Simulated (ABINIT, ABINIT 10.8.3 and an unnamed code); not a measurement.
## CdSe (Cadmoselite): one GW calculation in two programs

At matched settings, how closely do two programs agree for CdSe (Cadmoselite)?

Method: PBE and many-body steps on it, plane waves, in ABINIT 10.8.3 and the unnamed code.

The database entry behind the starting cell differs from later determinations by our own check (inner coordinate of an old entry), so it need not match the best structure at ambient conditions.

### Step 1. The structure

Symmetry: P6_3mc, No. 186, hexagonal system. Conventional cell: a = 4.300 Å, b = 4.300 Å, c = 7.020 Å, α = 90.00°, β = 90.00°, γ = 120.00°. Nearest to Cd lie 4 Se at 2.61 to 2.70 Å. Nearest to Se lie 4 Cd at 2.61 to 2.70 Å. Farther neighbours and most contacts between anions are not listed.

The cell and positions come from the Crystallography Open Database and are kept as given unless a step says otherwise.

### Step 2. Empty states on the mesh, 3×3×2 mesh, 415 bands

This step: ABINIT 10.8.3; DFT, PBE, plane waves, norm-conserving pseudopotentials.

The sums over transitions need many empty states on a uniform mesh; this step solves for them.

run.abi

```
acell 3*1.0 Angstrom
rprim 
  4.300000000016 -0.000000000004 0.000000000000
  -2.150000000005 3.723909236288 0.000000000000
  0.000000000000 0.000000000000 7.020000000000
ntypat 2
znucl 48 34
natom 4
typat 1 1 2 2
xred 
  0.333333333333 0.666666666667 0.000000000000
  0.666666666667 0.333333333333 0.500000000000
  0.333333333333 0.666666666667 0.385000000000
  0.666666666667 0.333333333333 0.885000000000
pp_dirpath "pseudos"
pseudos "Cd.upf, Se.upf"
ecut 48
ngkpt 3 3 2
nshiftk 1
shiftk 0 0 0
kptopt 1
chksymbreak 0
iscf -2
irdden 1
istwfk *1
nband 415
nbdbuf 36
tolwfr 1e-09
nstep 60
prtvol 0
indata_prefix "in"
outdata_prefix "out"
tmpdata_prefix "tmp"
```

Command:

```sh
$ OMP_NUM_THREADS=1 mpirun -n 4 abinit run.abi > log
```

Numbers of over 12 decimals in the logs are rounded to 6 here.

Output:

```text
.Version 10.8.3 of ABINIT. v10.8.2 released Aug 2026.

 Symmetries : space group P6_3 m c (#186); Bravais hP (primitive hexag.)
[... echo of the input left out ...]
== DATASET  1 ==================================================================
-   mpi_nproc: 4, omp_nthreads: 1 (-1 if OMP is not activated)

--- !DatasetInfo
iteration_state: {dtset: 1, }
dimensions: {natom: 4, nkpt: 6, mband: 415, nsppol: 1, nspinor: 1, nspden: 1, mpw: 12066, }
cutoff_energies: {ecut:  48.0, pawecutdg:  -1.0, }
[...]
4.44977    4.44977    4.47112    4.49566    4.49566    4.49728    4.49728    4.50096
   4.51032    4.52491    4.53855    4.53855    4.56916    4.56920    4.57701    4.58766
   4.58776    4.62124    4.62565    4.62665    4.65858    4.67960    4.68963
 prteigrs : prtvol=0 or 1, do not print more k-points.

== END DATASET(S) ==============================================================
================================================================================

 -outvars: echo values of variables after computation  --------
            nband         415
             nkpt           6
          spgroup         186
 [... the other variables as echoed above ...]

 Calculation completed.
```

This step gave:

| Item | Value |
| --- | --- |
| gap | 0.6773 eV |
| k of the valence top | 0, 0, 0 |
| k of the conduction bottom | 0, 0, 0 |
| least direct gap | 0.6773 eV |
| k points computed | 6 |
| lowest point of the top converged band, above the valence top | 112.1664 eV |

On this mesh the gap is 0.677 eV.

The density comes from a self-consistent run that is not shown.

### Step 3. Screening, 3×3×2 mesh, 180 bands, screening to 141.5 eV

The RPA dielectric matrix is built and inverted for each q.

This step: RPA screening on PBE, plane waves, norm-conserving pseudopotentials.

run.abi, as its differences from that of step 2:

```diff
@@ -22,10 +22,11 @@
 chksymbreak 0
-iscf -2
-irdden 1
 istwfk *1
-nband 415
-nbdbuf 36
-tolwfr 1e-09
-nstep 60
-prtvol 0
+occopt 1
+irdwfk 1
+optdriver 3
+nband 180
+ecuteps 5.2
+inclvkb 2
+awtr 1
+symchi 1
 indata_prefix "in"
```

Output:

```text
.Version 10.8.3 of ABINIT. v10.8.2 released Aug 2026.

 Symmetries : space group P6_3 m c (#186); Bravais hP (primitive hexag.)
[... echo of the input left out ...]
== DATASET  1 ==================================================================
-   mpi_nproc: 4, omp_nthreads: 1 (-1 if OMP is not activated)

--- !DatasetInfo
iteration_state: {dtset: 1, }
dimensions: {natom: 4, nkpt: 6, mband: 180, nsppol: 1, nspinor: 1, nspden: 1, mpw: 12066, }
cutoff_energies: {ecut:  48.0, pawecutdg:  -1.0, }
electrons: {nelect:   8.80000000E+01, charge:   0.00000000E+00, occopt:   1.00000000E+00, tsmear:   1.00000000E-02, }

 SCREENING: Calculation of the susceptibility and dielectric matrices

 Based on a program developped by R.W. Godby, V. Olevano, G. Onida, and L. Reining.
 Incorporated in ABINIT by V. Olevano, G.-M. Rignanese, and M. Torrent.
.Using double precision arithmetic ; gwpc =  8

[... cell and pseudopotentials left out ...]
--------------------------------------------------------------------------------

 ==== K-mesh for the wavefunctions ====
 Number of points in the irreducible wedge :     6
[... list of points left out ...]
 Together with 12 symmetry operations and time-reversal symmetry
 yields    18 points in the full Brillouin Zone.

 ==== Q-mesh for the screening function ====
 Number of points in the irreducible wedge :     6
[... list of points left out ...]
 Together with 12 symmetry operations and time-reversal symmetry
 yields    18 points in the full Brillouin Zone.

 setmesh: FFT mesh size selected  =    30x   30x   60
          total number of points  =        54000

 vcoul_init : cutoff-mode = AUXILIARY_FUNCTION
 q-points for optical limit:   1
     1)      0.000010    0.000020    0.000030

- screening: taking advantage of time-reversal symmetry
- Maximum band index for partially occupied states nbvw = 44
- Remaining bands to be divided among processors   nbcw = 136
- Number of bands treated by each node ~34

 Number of electrons calculated from density =   88.0000; Expected =   88.0000
 average of density, n =  0.116006
 r_s =    1.2720
 omega_plasma =   32.8546 [eV]

 calculating chi0 at frequencies [eV] :
  1    0.000000E+00    0.000000E+00
  2    0.000000E+00    3.285461E+01

--------------------------------------------------------------------------------
  q-point number  1        q = ( 0.000000, 0.000000, 0.000000) [r.l.u.]
--------------------------------------------------------------------------------
[... chi0 elements left out ...]
 For q-point:  0.000010 0.000020 0.000030
  dielectric constant =  49.4029
  dielectric constant without local fields =  51.7957

  Average fulfillment of the sum rule on Im[epsilon] for q-point    1 :     40.63  [%]
[... wings left out ...]
  q-point number  2        q = ( 0.333333, 0.000000, 0.000000) [r.l.u.]
--------------------------------------------------------------------------------
[... chi0 elements left out ...]
  Average fulfillment of the sum rule on Im[epsilon] for q-point    2 :     43.77  [%]

 [... 4 further q-points ...]
```

This step gave:

```
ε∞ with local fields, on this mesh, along the program's q direction : 49.40
the same without local fields                                       : 51.80
plasma frequency                                                    : 32.85 eV
plane waves in the screening matrix                                 : 403
```

Local fields lower ε∞ by 5 %. On a Γ-centred mesh this coarse the value itself is usually too large, while a short band sum pulls it down.

### Step 4. ABINIT, norm-conserving, Godby-Needs plasmon pole

The self-energy is evaluated for the states that the input lists, and the levels follow from it, in one-shot runs by the linearised quasiparticle equation.

This step: G0W0 on PBE, plane waves, norm-conserving pseudopotentials.

run.abi, as its differences from that of step 3:

```diff
@@ -25,8 +25,15 @@
 irdwfk 1
-optdriver 3
+optdriver 4
 nband 180
+gwcalctyp 0
+ecutsigx 48
+symsigma 1
+nkptgw 1
+kptgw 
+  0.0000000000 0.0000000000 0.0000000000
+bdgw 
+  43 46
 ecuteps 5.2
-inclvkb 2
-awtr 1
-symchi 1
+irdscr 1
+ppmodel 1
 indata_prefix "in"
```

Output:

```text
.Version 10.8.3 of ABINIT. v10.8.2 released Aug 2026.

 Symmetries : space group P6_3 m c (#186); Bravais hP (primitive hexag.)
[... echo of the input left out ...]
== DATASET  1 ==================================================================
-   mpi_nproc: 4, omp_nthreads: 1 (-1 if OMP is not activated)

--- !DatasetInfo
iteration_state: {dtset: 1, }
dimensions: {natom: 4, nkpt: 6, mband: 180, nsppol: 1, nspinor: 1, nspden: 1, mpw: 12066, }
cutoff_energies: {ecut:  48.0, pawecutdg:  -1.0, }
electrons: {nelect:   8.80000000E+01, charge:   0.00000000E+00, occopt:   1.00000000E+00, tsmear:   1.00000000E-02, }

 SIGMA: Calculation of the GW corrections

 Based on a program developped by R.W. Godby, V. Olevano, G. Onida, and L. Reining.
 Incorporated in ABINIT by V. Olevano, G.-M. Rignanese, and M. Torrent.
.Using double precision arithmetic ; gwpc =  8

[... cell and pseudopotentials left out ...]
--------------------------------------------------------------------------------

 ==== K-mesh for the wavefunctions ====
 Number of points in the irreducible wedge :     6
[... list of points left out ...]
 Together with 12 symmetry operations and time-reversal symmetry
 yields    18 points in the full Brillouin Zone.

 ==== Q-mesh for screening function ====
 Number of points in the irreducible wedge :     6
[... list of points left out ...]
 Together with 12 symmetry operations and time-reversal symmetry
 yields    18 points in the full Brillouin Zone.

 vcoul_init : cutoff-mode = AUXILIARY_FUNCTION
 q-points for optical limit:   1
     1)      0.000010    0.000020    0.000030
 setmesh: FFT mesh size selected  =    45x   45x   90
          total number of points  =       182250

 Number of electrons calculated from density =   88.0000; Expected =   88.0000
 average of density, n =  0.116006
 r_s =    1.2720
 omega_plasma =   32.8546 [eV]

 === KS Band Gaps ===
  >>>> For spin  1
   Minimum direct gap =   0.6773 [eV], located at k-point      :   0.0000  0.0000  0.0000
   Fundamental gap    =   0.6773 [eV], Top of valence bands at :   0.0000  0.0000  0.0000
                                       Bottom of conduction at :   0.0000  0.0000  0.0000
 SIGMA fundamental parameters:
 PLASMON POLE MODEL  1
 number of plane-waves for SigmaX                12065
 number of plane-waves for SigmaC and W            403
 number of plane-waves for wavefunctions         12065
 number of bands                                   180
 number of independent spin polarizations            1
 number of spinorial components                      1
 number of k-points in IBZ                           6
 number of q-points in IBZ                           6
 number of symmetry operations                      12
 number of k-points in BZ                           18
 number of q-points in BZ                           18
 number of frequencies for dSigma/dE                 9
 frequency step for dSigma/dE [eV]                0.25
 number of omega for Sigma on real axis              0
 max omega for Sigma on real axis  [eV]           0.00
 zcut for avoiding poles [eV]                     0.10

 EPSILON^-1 parameters (SCR file):
 dimension of the eps^-1 matrix on file            403
 dimension of the eps^-1 matrix used               403
 number of plane-waves for wavefunctions         12065
 number of bands                                   180
 number of q-points in IBZ                           6
 number of frequencies                               2
 number of real frequencies                          1
 number of imag frequencies                          1

 matrix elements of self-energy operator (all in [eV])

 Perturbative Calculation

--- !SelfEnergy_ee
iteration_state: {dtset: 1, }
kpoint     : [   0.000,    0.000,    0.000, ]
spin       : 1
KS_gap     :    0.677
QP_gap     :    1.208
Delta_QP_KS:    0.531
data: !SigmaeeData |
     Band     E0 <VxcDFT>   SigX SigC(E0)      Z dSigC/dE  Sig(E)    E-E0       E
       43   4.910 -16.037 -18.551   2.223   0.796  -0.257 -16.269  -0.231   4.679
       44   4.910 -16.037 -18.551   2.223   0.796  -0.257 -16.269  -0.231   4.679
       45   5.587 -11.851  -8.051  -3.433   0.818  -0.223 -11.551   0.300   5.887
       46   6.999 -11.502  -7.255  -3.759   0.818  -0.222 -11.102   0.400   7.399

== END DATASET(S) ==============================================================
================================================================================

 -outvars: echo values of variables after computation  --------
           etotal      0.0000000000E+00
            nband         180
             nkpt           6
          spgroup         186
 [... the other variables as echoed above ...]

 Calculation completed.
```

This step gave:

```yaml
g0w0_gap_on_the_points_computed: 1.208 eV
starting_gap_on_the_mesh: 0.6773 eV
k_of_the_valence_top: 0, 0, 0
k_of_the_conduction_bottom: 0, 0, 0
z_at_the_valence_top: 0.796
z_at_the_conduction_bottom: 0.818
least_direct_g0w0_gap_on_the_computed_points: 1.208 eV
```

The gap on the mesh goes from 0.68 eV to 1.21 eV, a correction of +0.53 eV.

### Step 5. The unnamed code, norm-conserving, Godby-Needs plasmon pole

This step: unnamed code; G0W0 on PBE, plane waves, norm-conserving pseudopotentials.

G0W0 replaces the xc potential by the self-energy, built once from these orbitals. Only a window of levels is corrected, while the sums run over the empty bands that the input names.

input.yaml

```yaml
crystal:
  lattice:
    - [4.3, 0.0, 0.0]
    - [-2.15, 3.7239092363, 0.0]
    - [0.0, 0.0, 7.02]
  atoms:
    - { symbol: Cd, position: [0.3333333333, 0.6666666667, 0.0] }
    - { symbol: Cd, position: [0.6666666667, 0.3333333333, 0.5] }
    - { symbol: Se, position: [0.3333333333, 0.6666666667, 0.385] }
    - { symbol: Se, position: [0.6666666667, 0.3333333333, 0.885] }
kpoints:
  mp_grid: { grid: [3, 3, 2] }
hamiltonian:
  xc: pbe
  pseudopotentials: { kind: nc, accuracy: stringent }
scf:
  occupations: { method: fixed }
gw:
  n_empty_bands: 136
  ecut_chi: 141.5
  qp_bands: [v2, c2]
  qp_kpoints: [[0.0, 0.0, 0.0]]
  screening: { model: godby_needs }
  pair_densities: pseudo
  plasmon_pole_fit_frequency: 32.8546
basis:
  ecutwfc: 1306.15
```

Command:

```sh
$ dft run input.yaml --threads 4 --pin off --max-ram 14745MiB --backend cpu --events-out ev --progress --plain --runs-dir out
```

Output:

```text
Warning: basis.ecutwfc = 1306.15 eV is below the records' recommended 1632.683175 eV, and the density's cutoff is lower with it unless basis.ecutrho_ratio is high enough to keep the records' density cutoff: compare with a run at a higher cutoff
Engine: dft, x86_64-unknown-linux-gnu
Pseudopotentials: kind: nc
Pseudopotential: Cd, nc, valence charge 20, recommended cutoff 1632.683175 eV (normal), Cd.nc.paw (PseudoDojo's, or run here from an input of PseudoDojo's; its table is named by hamiltonian.pseudopotentials.accuracy)
Pseudopotential: Se, nc, valence charge 24, recommended cutoff 1414.992085 eV (normal), Se.nc.paw (PseudoDojo's, or run here from an input of PseudoDojo's; its table is named by hamiltonian.pseudopotentials.accuracy)
Functional definition: PBE
  parameter kappa = 0.804
  parameter beta = 0.066725
  exchange = pbe_x(kappa = kappa, mu = beta*pi^2/3)
  correlation = pbe_c(beta = beta)
Crystal: 4 atoms, lattice volume = 112.410 Å³
Basis set: ecut = 1306.15 eV, 12065 PW (Γ)
Bands: 53, of which v1, the nominal top of the filled ones, is band 44 counted from 1 (43 counted from 0)
Symmetry: 12 space group operations
Space group: P63mc (ITA 186), of the structure as read, at distance tolerance 4.8e-5 Å
k-points: 6 of 18
Non-local potential: Cd, projectors of the file, l = 0: 2, l = 1: 2, l = 2: 2
Non-local potential: Se, projectors of the file, l = 0: 2, l = 1: 2, l = 2: 2
Initial density: superposition of atomic densities (chi_scale 0.1, normalization cell, long waves kept (reshape's long-wave potential 0.00 eV rms))
Initial wavefunctions: pseudopotential atomic-orbital guess
Functional: x = pbe(κ = 0.804, μ = 0.219515), c = pbe(β = 0.066725)
SCF iter   1: F=—  HF=-27947.172355 eV  |F-HF|=—  |Δ(HF+E_count)|=         —  Δρ=8.79e-2  dr2=7.57e0  ethr=3.10e-3  ⟨swp⟩=5.7  Hψ=1056  notcnv=0  defer=41
preconditioner: auto → Resta (q_TF=auto, 2.619 Å⁻¹)  ε∞=3.4  [insulator: Δε(μ)=0.201 eV  Ē_g=13.541 eV  n_scr=34 (ndim 8)  ℏωp=21.0 eV  f_vac=0.220  ε∞_Penn≈3.4]
SCF iter   2: F=—  HF=-27944.463192 eV  |F-HF|=—  |Δ(HF+E_count)|=    2.71e0  Δρ=2.46e-2  dr2=5.05e-1  ethr=3.10e-3  ⟨swp⟩=3.0  Hψ=659  notcnv=0  defer=41
SCF iter   3: F=—  HF=-27944.278580 eV  |F-HF|=—  |Δ(HF+E_count)|=   1.85e-1  Δρ=9.69e-3  dr2=4.78e-2  ethr=5.74e-4  ⟨swp⟩=3.0  Hψ=558  notcnv=0  defer=41
SCF iter   4: F=—  HF=-27944.269814 eV  |F-HF|=—  |Δ(HF+E_count)|=   8.77e-3  Δρ=1.75e-3  dr2=4.19e-3  ethr=5.43e-5  ⟨swp⟩=2.0  Hψ=372  notcnv=0  defer=41
SCF iter   5: F=—  HF=-27944.271109 eV  |F-HF|=—  |Δ(HF+E_count)|=   1.29e-3  Δρ=4.85e-4  dr2=3.46e-4  ethr=4.76e-6  ⟨swp⟩=2.2  Hψ=499  notcnv=0  defer=41
SCF iter   6: F=—  HF=-27944.271693 eV  |F-HF|=—  |Δ(HF+E_count)|=   5.84e-4  Δρ=2.08e-4  dr2=2.68e-5  ethr=3.93e-7  ⟨swp⟩=2.3  Hψ=509  notcnv=0  defer=41
SCF iter   7: F=—  HF=-27944.271768 eV  |F-HF|=—  |Δ(HF+E_count)|=   7.46e-5  Δρ=3.67e-5  dr2=1.18e-6  ethr=3.04e-8  ⟨swp⟩=2.3  Hψ=578  notcnv=0  defer=40
SCF iter   8: F=-27944.271774 eV  HF=-27944.271773 eV  |F-HF|=1.47e-7  |Δ(HF+E_count)|=   5.85e-6  Δρ=8.85e-6  dr2=6.29e-8  ethr=1.14e-10  ⟨swp⟩=14.2  Hψ=1561  notcnv=0
SCF 1 converged in 8 iterations: F = -27944.271774 eV  dr2 = 6.29e-8
NSCF: frozen V_eff on 6 k-points
G₀W₀ screening: q 1/6
[... further progress lines ...]
NSCF: frozen V_eff on 1 k-points
NSCF: frozen V_eff on 1 k-points
SCF converged after 8 iterations
Free energy (F): -27944.271774 eV
Harris-Foulkes:  -27944.271773 eV  (|F-HF|=1.47e-7)
Internal energy: -27944.271774 eV  (E = F + TS)
E sigma→0 (E₀):  -27944.271774 eV
Fermi energy:    8.143277 eV
--- Per-component energies (eV) ---
  E_band       = -4188.737049
  E_kinetic    = 11325.943133
  E_local      = -31285.366394  (includes V_loc(G=0)·N_el)
  E_nonlocal   = -4155.230693
  E_hartree    = 11455.085369
  E_xc         = -2887.056252
  E_vxc        = -2984.254555  (∫ρ·V_xc dr)
  E_ewald      = -12397.646935
  E_smearing   = -0.000000  (= −TS)
  E_closure    = -0.000000  (closes the sum)
  Σ components = -27944.271774   (vs F -27944.271774, Δ=0.00e0)
--- Band table (eV; the first three rows and the last of 6) ---
  k-point 0: bands = [... 40 lower, 7.4236, 8.1261, 8.1433, 8.1433, 8.8205, 10.2328, 14.0020, 14.0020, ... 5 higher]
  k-point 1: bands = [... 40 lower, 7.7683, 7.7683, 7.7683, 7.7683, 10.4572, 10.4572, 13.9463, 13.9463, ... 5 higher]
  k-point 2: bands = [... 40 lower, 5.4908, 6.5293, 7.3689, 7.5071, 11.1339, 11.5424, 13.2285, 13.9688, ... 5 higher]
  k-point 5: bands = [... 40 lower, 5.6508, 5.6508, 7.0802, 7.0802, 11.9156, 11.9156, 14.0470, 14.0470, ... 5 higher]
--- G₀W₀: ω_p = 32.8546 eV, 18 q-points, 136 empty bands' worth ---
  eigenvalues of the whole cell's RPA ε∞ on this k-mesh (on a slab, of 1 + 4πα/V) = 45.4871, 48.4580, 48.4580; static W/v taken at q = 0 is 0.020996
  GN-PPA: 1024482/3342515 pairs with Re ω̃² < 0 across q-mesh
  bands read: the sum over 180 bands ends inside a degenerate multiplet in 1 slot, whose members it reads at an even weight; the widest, k=1: bands 179 to 182 (counted from 1) at 2/4 each
    ik  band        ε_KS         Σx   Σc(E_QP)       V_xc       Z   E_QP_lin       E_QP  E_QP is
     0    43      8.1433   -18.8959     2.4962   -16.0373  0.7900     7.7802     7.7810  root
     0    44      8.1433   -18.8959     2.4962   -16.0373  0.7900     7.7802     7.7810  root
     0    45      8.8205    -8.0567    -3.6398   -11.8507  0.8126     8.9748     8.9746  root
     0    46     10.2328    -7.2619    -3.9597   -11.5020  0.8114    10.5138    10.5133  root
```

Wall time 26 s (4 threads); peak memory 2.2 GiB; 99 s of CPU time.

This step gave:

| Property | Result |
| --- | --- |
| G0W0 gap on the points computed | 1.194 eV |
| starting gap on the mesh | 0.6773 eV |
| Z at the valence top | 0.7900 |
| Z at the conduction bottom | 0.8126 |
| k of the valence top | 0, 0, 0 |
| k of the conduction bottom | 0, 0, 0 |
| gap by the linearised equation | 1.195 eV |

Against G0W0 in ABINIT (3×3×2 mesh, 180 bands, screening to 141.5 eV, Godby-Needs plasmon pole), the gap moves by −0.014 eV.

(Continued in part 2 of 2.)

[Paths, hosts, dates, memory and timing lines, banners, echoed tables and standing remarks are left out of the program output.]

[Logs are printed without paths, hosts, clocks, repeated set-up lines and the standing remarks that a program may print on its own settings, such as how far it seeks lower states.]

[Runs of the session that timed out or met a known fault of the program may be left out.]

[Hosts, paths, dates, database ids (printed as entryN), source tags and the programs' standing remarks are cut or masked in the printed files.]

[G0W0 gaps are taken among the corrected bands and points alone; a level outside them can change the order at an edge.]

[Where the unnamed code stands beside ABINIT at settings called matched, ABINIT's density can come from a denser mesh and the files from another edition; pairs whose starting gaps differed by over 0.03 eV were left out, so agreement reads better than it is.]
